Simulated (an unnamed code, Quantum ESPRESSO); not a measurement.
## TiO2 [001], rutile: pulling along c

The c axis is held at a set length while the cell relaxes sideways. How do the lateral strain and the stress follow? The strained cell has c along the load; unstrained it is a = 4.5913 Å, b = 4.5913 Å, c = 2.9392 Å, α = 90.00°, β = 90.00°, γ = 90.00°, with 6 atoms. The symmetry of the cell is held, so distortions that would lower it, which this phase may prefer, aren't tested.

Calculated with the unnamed code, PBEsol, PAW files of the set soft_1, cutoff 600 eV, Fermi–Dirac smearing 0.02 eV, k-mesh 6×6×9, no spin polarisation, no spin-orbit coupling.

Relaxed positions at 0 %:

```
atom       x       y       z
  Ti  0.0000  0.0000  0.0000
  Ti  0.5000  0.5000  0.5000
   O  0.3044  0.3044  0.0000
   O  0.1956  0.8044  0.5000
   O  0.6956  0.6956  0.0000
   O  0.8044  0.1956  0.5000
```

| ε_c (%) | a (Å) | c (Å) | ε_a (%) | σ (GPa, tension positive) |
| --- | --- | --- | --- | --- |
| −3 | 4.6385 | 2.8510 | 1.028 | −12.75 |
| −1 | 4.6074 | 2.9098 | 0.349 | −3.98 |
| 0 | 4.5913 | 2.9392 | 0.000 | 0.02 |
| 1 | 4.5756 | 2.9686 | −0.342 | 3.79 |
| 2 | 4.5600 | 2.9980 | −0.683 | 7.31 |
| 3 | 4.5444 | 3.0274 | −1.021 | 10.62 |

**Question.** Fit both responses and give the free strain and the stress at −2 %, a row left out above.

Least squares with y = y0 + y1 ε + y2 ε² (ε in %) gives ε_a = 0.002 + (−0.3420) ε + (0.0002) ε² and σ = 0.02 + (3.893) ε + (−0.121) ε² GPa. The linear terms put the ratio of free to applied strain at −0.342 and the Young modulus at 389 GPa.

At −2 % the free strain comes out as 0.687 %. The run itself gives 0.689 %, so the estimate misses by 0.002 %; the fitted rows themselves lie up to 0.005 % off the law.

The stress comes out as −8.25 GPa. The run itself gives −8.24 GPa, so the estimate misses by 0.01 GPa, a rounding's worth.

The negative ε² term means that the crystal stiffens in compression and softens in tension.

The same fit over all rows at other levels or in other programs gives the strain ratio = −0.342 with PBEsol (Quantum ESPRESSO, GBRV) and −0.341 with PBEsol (Quantum ESPRESSO, PseudoDojo).

Wall times in the study that this comes from, which may hold more runs than are used here (PBEsol, TiO2, 6 atoms, k-mesh 6×6×9), on shared hosts:

| program | run | cutoff | hardware | runs | wall time |
| --- | --- | --- | --- | --- | --- |
| unnamed code | cell relaxation | 600 eV | 4 threads of Arm Neoverse V2 | 1 | 8.8 s |
| unnamed code | cell relaxation and bands | 600 eV | 4 threads of Arm Neoverse V2 | 7 | 7.2 to 13 s each |

[Logs are printed without paths, hosts, clocks, repeated set-up lines and the standing remarks that a program may print on its own settings, such as how far it seeks lower states.]

[This study's Quantum ESPRESSO runs used version 7.5.]
